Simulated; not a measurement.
# Cost against accuracy in the optics of CrSe2 (model structure)

Aim: to see which settings the spectrum of CrSe2 (model structure) depends on, and what each costs. The structure is a model built here, which may or may not match a known phase.

Calculated with an electronic-structure code; DFT, PBE, plane-wave PAW, default files, scalar-relativistic, independent-particle optical response without local fields.

This is a report of a sequence of runs, with most program output left out.

**1. Starting point**

The cell holds 3 atoms: 2 Se and 1 Cr. Cell: a = 3.562 Å, b = 3.562 Å, c = 29.467 Å, α = 90.0°, β = 90.0°, γ = 120.0°. All Te replaced by Se in a single layer of CrTe2. Vacuum lies along c. The height across the vacuum is the one that the program set for its solve, not the one typed.

**2. Relaxation**

Spectra hang on bond lengths, so the cell is first brought to its minimum.

This step: DFT, PBE, plane-wave PAW, default files, scalar-relativistic, relaxation.

File input.yaml:

```yaml
crystal:
  lattice:
    - [3.56164607, 0.0, 0.0]
    - [-1.78082304, 3.08447598, 0.0]
    - [0.0, 0.0, 19.07343433]
  atoms:
    - { symbol: Se, position: [0.0, 0.0, 0.4257217] }
    - { symbol: Se, position: [0.66666667, 0.33333333, 0.5742783] }
    - { symbol: Cr, position: [0.33333333, 0.66666667, 0.5], spin: 3.0 }
  periodic: [true, true, false]
magnetization:
  spin_polarized: true
kpoints:
  mp_grid: { grid: [9, 9, 1] }
scf:
  occupations: { method: fermi_dirac, width: 0.05 }
hamiltonian:
  xc: pbe
  pseudopotentials: { kind: paw }
output:
  forces: true
  stress: true
relax:
  f_tol: 0.02
  max_steps: 50
  cell: {}
```

Launch:

```
> dft run input.yaml --threads 4 --pin off --max-ram 8192MiB --backend cpu --events-out ev --progress --plain --runs-dir out
```

Elapsed: 6.3 s, on 4 threads of AMD EPYC 9R45, shared host; peak memory 0.85 GiB; 23 s of CPU time.

With the open boundary the program solves in a cell lengthened to 29.5 Å along the normal; volumes below are of that cell.

Relaxation path:

| step | energy less that of the first step (eV) | largest force component (eV/Å) | volume (Å³) |
| --- | --- | --- | --- |
| 1 | 0.0000 | 0.2467 | 323.72 |
| 2 | -0.0480 | 0.1926 | 308.56 |
| 3 | -0.0539 | 0.0851 | 305.63 |
| 4 | -0.0553 | 0.0039 | 303.59 |
| 5* | -0.0547 | 0.0041 | 303.59 |

Relaxation steps marked * repeat the geometry before them on a plane-wave basis chosen anew for their cell, so energy and pressure can jump there.

Forces are held to the 12 operations that the run works with; a distortion that breaks them can't arise in this run.

| cell as run | before | after | change |
| --- | --- | --- | --- |
| a (Å) | 3.562 | 3.449 | -3.2 % |
| b (Å) | 3.562 | 3.449 | -3.2 % |

The atoms that moved most (Å, along periodic axes as changes of fractional coordinates times the final cell, across vacuum about the mean position):

| atom | dx | dy | dz | length |
| --- | --- | --- | --- | --- |
| Se2 | 0.000 | 0.000 | 0.079 | 0.079 |
| Se1 | 0.000 | 0.000 | -0.079 | 0.079 |

Final coordinates:

```cif
data_structure
_symmetry_space_group_name_H-M 'P 1'
_symmetry_Int_Tables_number 1
_cell_length_a 3.4491
_cell_length_b 3.4491
_cell_length_c 29.4670
_cell_angle_alpha 90.000
_cell_angle_beta 90.000
_cell_angle_gamma 120.000
_cell_volume 303.59
loop_
_atom_site_label
_atom_site_type_symbol
_atom_site_fract_x
_atom_site_fract_y
_atom_site_fract_z
_atom_site_occupancy
Se1 Se 0.00000 0.00000 0.27290 1
Se2 Se 0.66667 0.33333 0.37439 1
Cr3 Cr 0.33333 0.66667 0.32364 1
```

The relaxation ends with a largest force component of 0.0041 eV/Å.

**3. Spectrum**

The spectrum is a sum over vertical transitions between filled and empty bands at the fixed density, so many empty bands are needed.

This step: DFT, PBE, plane-wave PAW, default files, scalar-relativistic, independent-particle optical response without local fields.

input.yaml, the sections that differ from step 2:

```yaml
crystal:
  lattice:
    - [3.4491247183, 2.8e-09, 0.0]
    - [-1.7245623615, 2.9870296254, 0.0]
    - [0.0, 0.0, 17.99]
  atoms:
    - { symbol: Se, position: [0.0, 0.0, 0.4168819477] }
    - { symbol: Se, position: [0.6666666667, 0.3333333333, 0.5831180523] }
    - { symbol: Cr, position: [0.3333333333, 0.6666666667, 0.5], spin: 3.0 }
kpoints:
  mp_grid: { grid: [12, 12, 1] }
output:
  optics:
    e_range: [0, 12]
    de: 0.05
    sigma: 0.1
    drude_damping: 0.05
    nscf_kmesh: { grid: [21, 21, 1] }
    bands: { spectra_wanted_up_to: 12 }
# magnetization, scf, hamiltonian: as in step 2
# relax: removed
```

Run time: 21 s. Hardware: 4 threads; peak memory 2.1 GiB.

Read-outs, printed or worked out from the files:

* magnetization: 2.138 μB
* absolute magnetization: 3.080 μB
* site moments: -0.1634, -0.1634, 2.357 μB
* strongest absorbance peak: 1.766 eV
* peak absorbance: 16.30 %
* bands summed: 56
* spectra valid up to: 17.61 eV
* program's estimate of the k-sum error in Im epsilon: 0.37 %
* electrons in the f-sum: 17.95

The absorbance of the free sheet, E ∥ x or y has structure finer than the step of the table below, so its rows give means over 0.5 eV, whole bins alone (the curve runs from 0.3 to 12 eV). Peaks (eV: height): 1.75: 16.2, 2.70: 10.2, 3.55: 14.2, 6.50: 6.55, 10.00: 15.2.

Table of absorbance of the free sheet, E ∥ x or y by photon energy; means over each step:

| photon energy (eV) | absorbance of the free sheet, E ∥ x or y (%) |
| --- | --- |
| 1.0 | 2.41 |
| 1.5 | 8.68 |
| 2.0 | 11.5 |
| 2.5 | 9.15 |
| 3.0 | 9.12 |
| 3.5 | 12.2 |
| 4.0 | 11.1 |
| 4.5 | 8.72 |
| 5.0 | 7.82 |
| 5.5 | 5.37 |
| 6.0 | 5.15 |
| 6.5 | 5.53 |
| 7.0 | 4.72 |
| 7.5 | 7.15 |
| 8.0 | 7.40 |
| 8.5 | 10.1 |
| 9.0 | 12.2 |
| 9.5 | 13.8 |
| 10.0 | 14.4 |
| 10.5 | 12.0 |
| 11.0 | 10.3 |
| 11.5 | 9.71 |

**4. Line width, 0.3 eV**

The broadening is typed; it stands in for lifetimes and for the finite mesh, and it sets peak heights.

Changes to input.yaml since step 3:

```diff
@@ -22,3 +22,3 @@
     de: 0.05
-    sigma: 0.1
+    sigma: 0.3
     drude_damping: 0.05
```

It took 20 s on 4 threads; peak memory 2 GiB.

This step gave:

```
strongest absorbance peak                           : 9.868 eV
peak absorbance                                     : 14.52 %
bands summed                                        : 58
spectra valid up to                                 : 17.87 eV
program's estimate of the k-sum error in Im epsilon : 0.12 %
electrons in the f-sum                              : 18.09
```

The absorbance of the free sheet has structure finer than the step of the table below, so its rows give means over 0.5 eV, whole bins alone (the curve runs from 0.3 to 12 eV). Peaks (eV: height): base run 1.75: 16.2, 2.70: 10.2, 3.55: 14.2, 6.50: 6.55, 10.00: 15.2; line width, 0.3 eV 1.85: 12.2, 3.65: 12.4, 9.85: 14.5.

The runs together. The absorbance of the free sheet by photon energy; means over each step:

| photon energy (eV) | base run (%) | line width, 0.3 eV (%) |
| --- | --- | --- |
| 1.0 | 2.41 | 2.78 |
| 1.5 | 8.68 | 8.43 |
| 2.0 | 11.5 | 11.2 |
| 2.5 | 9.15 | 9.27 |
| 3.0 | 9.12 | 9.50 |
| 3.5 | 12.2 | 11.8 |
| 4.0 | 11.1 | 11.2 |
| 4.5 | 8.72 | 8.95 |
| 5.0 | 7.82 | 7.62 |
| 5.5 | 5.37 | 5.78 |
| 6.0 | 5.15 | 5.16 |
| 6.5 | 5.53 | 5.34 |
| 7.0 | 4.72 | 5.17 |
| 7.5 | 7.15 | 6.84 |
| 8.0 | 7.40 | 7.67 |
| 8.5 | 10.1 | 10.0 |
| 9.0 | 12.2 | 12.1 |
| 9.5 | 13.8 | 13.7 |
| 10.0 | 14.4 | 14.2 |
| 10.5 | 12.0 | 12.0 |
| 11.0 | 10.3 | 10.4 |
| 11.5 | 9.71 | 9.84 |

The strongest peak, at 1.77 eV before, now lies at 9.87 eV, at about the same cost.

**5. Another setting tried**

In this try the input is made faulty on purpose, to show what that does.

Changes to input.yaml since step 4:

```diff
@@ -15,2 +15,3 @@
   occupations: { method: fermi_dirac, width: 0.05 }
+  max_iter: 60
 hamiltonian:
@@ -22,5 +23,6 @@
     de: 0.05
-    sigma: 0.3
+    sigma: 0.02
     drude_damping: 0.05
-    nscf_kmesh: { grid: [21, 21, 1] }
+    nscf_kmesh: { grid: [7, 7, 1] }
     bands: { spectra_wanted_up_to: 12 }
+    kdotp_interpolation: "off"
```

Run time: 9.3 s. Hardware: 4 threads; peak memory 0.65 GiB.

The run finished. A setting was moved off its sound value on purpose, so it serves as a test and not as the result.

The fault put into the input: a coarse mesh summed at its points with narrow lines (output.optics.kdotp_interpolation = "off", output.optics.nscf_kmesh.grid = [7, 7, 1] and output.optics.sigma = 0.02).

The base run's input doesn't have this fault.

The absorbance of the free sheet has structure finer than the step of the table below, so its rows give means over 0.25 eV, whole bins alone (the curve runs from 0.3 to 12 eV). Peaks (eV: height): sound run 1.750: 16.2, 2.700: 10.2, 3.550: 14.2, 6.500: 6.55, 10.000: 15.2; this run 1.300: 34.2, 1.750: 37.6, 2.800: 29.6, 3.250: 27.3, 8.500: 25.6, 9.150: 24.5, 9.500: 26.4.

The runs together. Absorbance of the free sheet against photon energy; means over each step:

| photon energy (eV) | sound run (%) | this run (%) |
| --- | --- | --- |
| 0.50 | 2.45 | 0.696 |
| 0.75 | 1.37 | 1.15 |
| 1.00 | 2.02 | 2.83 |
| 1.25 | 5.01 | 8.16 |
| 1.50 | 7.75 | 5.42 |
| 1.75 | 14.2 | 18.4 |
| 2.00 | 10.8 | 7.06 |
| 2.25 | 8.90 | 4.50 |
| 2.50 | 9.04 | 3.40 |
| 2.75 | 9.46 | 14.9 |
| 3.00 | 8.89 | 6.33 |
| 3.25 | 9.86 | 11.4 |
| 3.50 | 13.1 | 7.04 |
| 3.75 | 12.3 | 13.0 |
| 4.00 | 11.0 | 11.0 |
| 4.25 | 10.1 | 8.09 |
| 4.50 | 8.69 | 7.92 |
| 4.75 | 7.87 | 7.21 |
| 5.00 | 7.89 | 5.77 |
| 5.25 | 6.98 | 6.50 |
| 5.50 | 5.14 | 4.51 |
| 5.75 | 5.35 | 5.33 |
| 6.00 | 5.06 | 4.26 |
| 6.25 | 4.77 | 3.69 |
| 6.50 | 6.14 | 8.43 |
| 6.75 | 4.78 | 6.03 |
| 7.00 | 4.56 | 3.85 |
| 7.25 | 6.02 | 4.86 |
| 7.50 | 7.22 | 6.92 |
| 7.75 | 7.40 | 7.42 |
| 8.00 | 7.01 | 6.29 |
| 8.25 | 8.66 | 9.89 |
| 8.50 | 10.2 | 9.63 |
| 8.75 | 11.3 | 12.4 |
| 9.00 | 12.3 | 14.5 |
| 9.25 | 12.6 | 11.4 |
| 9.50 | 14.0 | 14.8 |
| 9.75 | 14.5 | 9.30 |
| 10.00 | 14.8 | 9.56 |
| 10.25 | 13.3 | 11.6 |
| 10.50 | 12.0 | 14.7 |
| 10.75 | 10.2 | 11.7 |
| 11.00 | 10.2 | 10.7 |
| 11.25 | 10.7 | 13.9 |
| 11.50 | 9.61 | 10.7 |
| 11.75 | 9.26 | 7.27 |

**6. Spin-orbit coupling**

Does spin-orbit coupling matter here? It needs spinor wave functions, so it costs several times more.

This step: DFT, PBE, plane-wave PAW, default files, with spin-orbit coupling, independent-particle optical response without local fields.

File input.yaml:

```yaml
crystal:
  lattice:
    - [3.4491247183, 2.8e-09, 0.0]
    - [-1.7245623615, 2.9870296254, 0.0]
    - [0.0, 0.0, 17.99]
  atoms:
    - { symbol: Se, position: [0.0, 0.0, 0.4168819477] }
    - { symbol: Se, position: [0.6666666667, 0.3333333333, 0.5831180523] }
    - { symbol: Cr, position: [0.3333333333, 0.6666666667, 0.5], spin: 3.0, spin_axis: [0.0, 0.0, 1.0] }
magnetization:
  noncollinear: true
  spin_orbit: true
kpoints:
  mp_grid: { grid: [12, 12, 1] }
scf:
  occupations: { method: fermi_dirac, width: 0.05 }
hamiltonian:
  xc: pbe
  pseudopotentials: { kind: paw_fr }
output:
  optics:
    e_range: [0, 12]
    de: 0.05
    sigma: 0.1
    drude_damping: 0.05
    nscf_kmesh: { grid: [21, 21, 1] }
    bands: { spectra_wanted_up_to: 12 }
```

Wall time 2.4 min (4 threads); peak memory 3 GiB.

Read-outs, printed or worked out from the files:

| Quantity | Value |
| --- | --- |
| magnetization | 2.140 μB |
| absolute magnetization | 3.079 μB |
| strongest absorbance peak | 1.776 eV |
| peak absorbance | 15.78 % |
| bands summed | 109 |
| spectra valid up to | 17.41 eV |
| program's estimate of the k-sum error in Im epsilon | 0.35 % |
| electrons in the f-sum | 17.83 |

The absorbance of the free sheet has structure finer than the step of the table below, so its rows give means over 0.5 eV, whole bins alone (the curve runs from 0.3 to 12 eV). Peaks (eV: height): base run 1.75: 16.2, 2.70: 10.2, 3.55: 14.2, 6.50: 6.55, 10.00: 15.2; spin-orbit coupling 1.80: 15.6, 2.70: 10.3, 3.55: 14.0, 6.50: 6.39, 9.95: 15.2.

The runs together. Table of absorbance of the free sheet by photon energy; means over each step:

| photon energy (eV) | base run (%) | spin-orbit coupling (%) |
| --- | --- | --- |
| 1.0 | 2.41 | 2.56 |
| 1.5 | 8.68 | 8.65 |
| 2.0 | 11.5 | 11.1 |
| 2.5 | 9.15 | 9.36 |
| 3.0 | 9.12 | 9.16 |
| 3.5 | 12.2 | 12.2 |
| 4.0 | 11.1 | 10.9 |
| 4.5 | 8.72 | 8.87 |
| 5.0 | 7.82 | 7.71 |
| 5.5 | 5.37 | 5.45 |
| 6.0 | 5.15 | 5.14 |
| 6.5 | 5.53 | 5.60 |
| 7.0 | 4.72 | 4.73 |
| 7.5 | 7.15 | 7.14 |
| 8.0 | 7.40 | 7.45 |
| 8.5 | 10.1 | 10.1 |
| 9.0 | 12.2 | 12.2 |
| 9.5 | 13.8 | 13.7 |
| 10.0 | 14.4 | 14.4 |
| 10.5 | 12.0 | 11.9 |
| 11.0 | 10.3 | 10.3 |
| 11.5 | 9.71 | 9.66 |

The strongest peak goes from 1.77 to 1.78 eV, at 6.9 times the base run's time.

**7. Functional PBEsol**

Another local or semilocal functional on the same cell shows how much of the result is the choice of functional.

This step: DFT, PBEsol, plane-wave PAW, default files, scalar-relativistic, independent-particle optical response without local fields.

input.yaml, the sections that differ from step 6:

```yaml
crystal:
  lattice:
    - [3.4491247183, 2.8e-09, 0.0]
    - [-1.7245623615, 2.9870296254, 0.0]
    - [0.0, 0.0, 17.99]
  atoms:
    - { symbol: Se, position: [0.0, 0.0, 0.4168819477] }
    - { symbol: Se, position: [0.6666666667, 0.3333333333, 0.5831180523] }
    - { symbol: Cr, position: [0.3333333333, 0.6666666667, 0.5], spin: 3.0 }
magnetization:
  spin_polarized: true
hamiltonian:
  xc: pbesol
  pseudopotentials: { kind: paw }
# kpoints, scf, output: as in step 6
```

Run time: 22 s. Hardware: 4 threads; peak memory 2.1 GiB.

Numbers from this step:

```
magnetization                                       : 2.128 μB
absolute magnetization                              : 3.044 μB
site moments                                        : -0.1593, -0.1593, 2.335 μB
strongest absorbance peak                           : 1.693 eV
peak absorbance                                     : 16.66 %
bands summed                                        : 56
spectra valid up to                                 : 17.58 eV
program's estimate of the k-sum error in Im epsilon : 0.42 %
electrons in the f-sum                              : 17.97
```

The absorbance of the free sheet has structure finer than the step of the table below, so its rows give means over 0.5 eV, whole bins alone (the curve runs from 0.3 to 12 eV). Peaks (eV: height): base run 1.75: 16.2, 2.70: 10.2, 3.55: 14.2, 6.50: 6.55, 10.00: 15.2; functional PBEsol 1.70: 16.6, 3.55: 14.0, 6.45: 6.49, 9.95: 15.0.

The runs together. Table of absorbance of the free sheet by photon energy; means over each step:

| photon energy (eV) | base run (%) | functional PBEsol (%) |
| --- | --- | --- |
| 1.0 | 2.41 | 2.64 |
| 1.5 | 8.68 | 10.6 |
| 2.0 | 11.5 | 10.2 |
| 2.5 | 9.15 | 9.28 |
| 3.0 | 9.12 | 9.42 |
| 3.5 | 12.2 | 12.2 |
| 4.0 | 11.1 | 10.8 |
| 4.5 | 8.72 | 8.60 |
| 5.0 | 7.82 | 7.92 |
| 5.5 | 5.37 | 5.70 |
| 6.0 | 5.15 | 5.04 |
| 6.5 | 5.53 | 5.79 |
| 7.0 | 4.72 | 4.84 |
| 7.5 | 7.15 | 7.51 |
| 8.0 | 7.40 | 7.94 |
| 8.5 | 10.1 | 10.6 |
| 9.0 | 12.2 | 12.5 |
| 9.5 | 13.8 | 13.8 |
| 10.0 | 14.4 | 14.2 |
| 10.5 | 12.0 | 11.5 |
| 11.0 | 10.3 | 10.2 |
| 11.5 | 9.71 | 9.51 |

The strongest peak goes from 1.77 to 1.69 eV, at about the same cost.

**8. Biaxial strain, x -4.0 %, y -4.0 %**

Deforming the cell changes overlaps and with them gaps and oscillator strengths.

This step: DFT, PBE, plane-wave PAW, default files, scalar-relativistic, independent-particle optical response without local fields.

Changes to input.yaml since step 7:

```diff
@@ -2,4 +2,4 @@
   lattice:
-    - [3.4491247183, 2.8e-09, 0.0]
-    - [-1.7245623615, 2.9870296254, 0.0]
+    - [3.3111597295, 2.7e-09, 0.0]
+    - [-1.6555798671, 2.8675484404, 0.0]
     - [0.0, 0.0, 17.99]
@@ -16,3 +16,3 @@
 hamiltonian:
-  xc: pbesol
+  xc: pbe
   pseudopotentials: { kind: paw }
```

Elapsed: 24 s, on 4 threads; peak memory 2 GiB; 93 s of CPU time.

Read-outs, printed or worked out from the files:

| Item | Value |
| --- | --- |
| magnetization | 2.133 μB |
| absolute magnetization | 2.815 μB |
| site moments | -0.1176, -0.1176, 2.207 μB |
| strongest absorbance peak | 10.14 eV |
| peak absorbance | 16.12 % |
| bands summed | 55 |
| spectra valid up to | 17.85 eV |
| program's estimate of the k-sum error in Im epsilon | 0.71 % |
| electrons in the f-sum | 18.09 |

The atoms keep their fractional positions in the strained cell; they aren't relaxed.

The absorbance of the free sheet has structure finer than the step of the table below, so its rows give means over 0.25 eV, whole bins alone (the curve runs from 0.3 to 12 eV). Peaks (eV: height): base run 1.750: 16.2, 2.700: 10.2, 3.550: 14.2, 6.500: 6.55, 10.000: 15.2; biaxial strain, x -4.0 %, y -4.0 % 1.400: 14.9, 2.100: 10.9, 3.050: 14.4, 3.800: 14.8, 10.150: 16.1.

The runs together. The absorbance of the free sheet by photon energy; means over each step:

| photon energy (eV) | base run (%) | biaxial strain, x -4.0 %, y -4.0 % (%) |
| --- | --- | --- |
| 0.50 | 2.45 | 2.28 |
| 0.75 | 1.37 | 0.939 |
| 1.00 | 2.02 | 1.86 |
| 1.25 | 5.01 | 8.71 |
| 1.50 | 7.75 | 12.2 |
| 1.75 | 14.2 | 9.14 |
| 2.00 | 10.8 | 10.2 |
| 2.25 | 8.90 | 9.01 |
| 2.50 | 9.04 | 8.28 |
| 2.75 | 9.46 | 7.80 |
| 3.00 | 8.89 | 12.6 |
| 3.25 | 9.86 | 10.7 |
| 3.50 | 13.1 | 9.99 |
| 3.75 | 12.3 | 13.6 |
| 4.00 | 11.0 | 13.2 |
| 4.25 | 10.1 | 11.1 |
| 4.50 | 8.69 | 10.8 |
| 4.75 | 7.87 | 10.6 |
| 5.00 | 7.89 | 9.70 |
| 5.25 | 6.98 | 7.81 |
| 5.50 | 5.14 | 8.20 |
| 5.75 | 5.35 | 8.22 |
| 6.00 | 5.06 | 5.87 |
| 6.25 | 4.77 | 5.03 |
| 6.50 | 6.14 | 6.09 |
| 6.75 | 4.78 | 5.28 |
| 7.00 | 4.56 | 5.01 |
| 7.25 | 6.02 | 6.03 |
| 7.50 | 7.22 | 6.22 |
| 7.75 | 7.40 | 7.82 |
| 8.00 | 7.01 | 8.37 |
| 8.25 | 8.66 | 9.52 |
| 8.50 | 10.2 | 10.3 |
| 8.75 | 11.3 | 10.8 |
| 9.00 | 12.3 | 11.3 |
| 9.25 | 12.6 | 13.3 |
| 9.50 | 14.0 | 12.7 |
| 9.75 | 14.5 | 13.8 |
| 10.00 | 14.8 | 15.2 |
| 10.25 | 13.3 | 15.5 |
| 10.50 | 12.0 | 14.7 |
| 10.75 | 10.2 | 13.9 |
| 11.00 | 10.2 | 12.0 |
| 11.25 | 10.7 | 10.3 |
| 11.50 | 9.61 | 9.87 |
| 11.75 | 9.26 | 9.85 |

The strongest peak, at 1.77 eV before, now lies at 10.1 eV, at about the same cost.

**9. The ladder**

Missteps, static runs and runs along another axis are left out of this table.

Times are for 4 threads of AMD EPYC 9R45, shared host. The runs compared:

| no. | run | strongest absorbance peak (eV) | time | memory (GiB) |
| --- | --- | --- | --- | --- |
| 1 | spectrum | 1.766 | 21 s | 2.1 |
| 2 | line width, 0.3 eV | 9.868 | 20 s | 2.0 |
| 3 | spin-orbit coupling | 1.776 | 2.4 min | 3.0 |
| 4 | functional PBEsol | 1.693 | 22 s | 2.1 |
| 5 | biaxial strain, x -4.0 %, y -4.0 % | 10.14 | 24 s | 2.0 |

**10. What came out**

```yaml
strongest_absorbance_peak: 1.77 eV
peak_absorbance: 16.3 %
```

In the base run the highest peak of the absorbance, the carriers’ rise at the lowest energies apart, is 16.3 % of normally incident light, at 1.77 eV (E ∥ x, up to 12 eV). The carriers' damping of 0.05 eV is typed, not computed; it shapes the response at the lowest energies. The magnetic state comes from one start and need not be the lowest. In the base run the cell is 18.0 Å high, and the in-plane polarisability is (ε − 1) times that height over 4π; a run in another cell uses its own height. The Fermi-Dirac width of 0.05 eV acts as an electron temperature of 580 K in the carriers' term.

[Logs are printed without paths, hosts, clocks, repeated set-up lines and the standing remarks that a program may print on its own settings, such as how far it seeks lower states.]

[Hosts, paths, dates, database ids (printed as entryN), source tags and the programs' standing remarks are cut or masked in the printed files.]
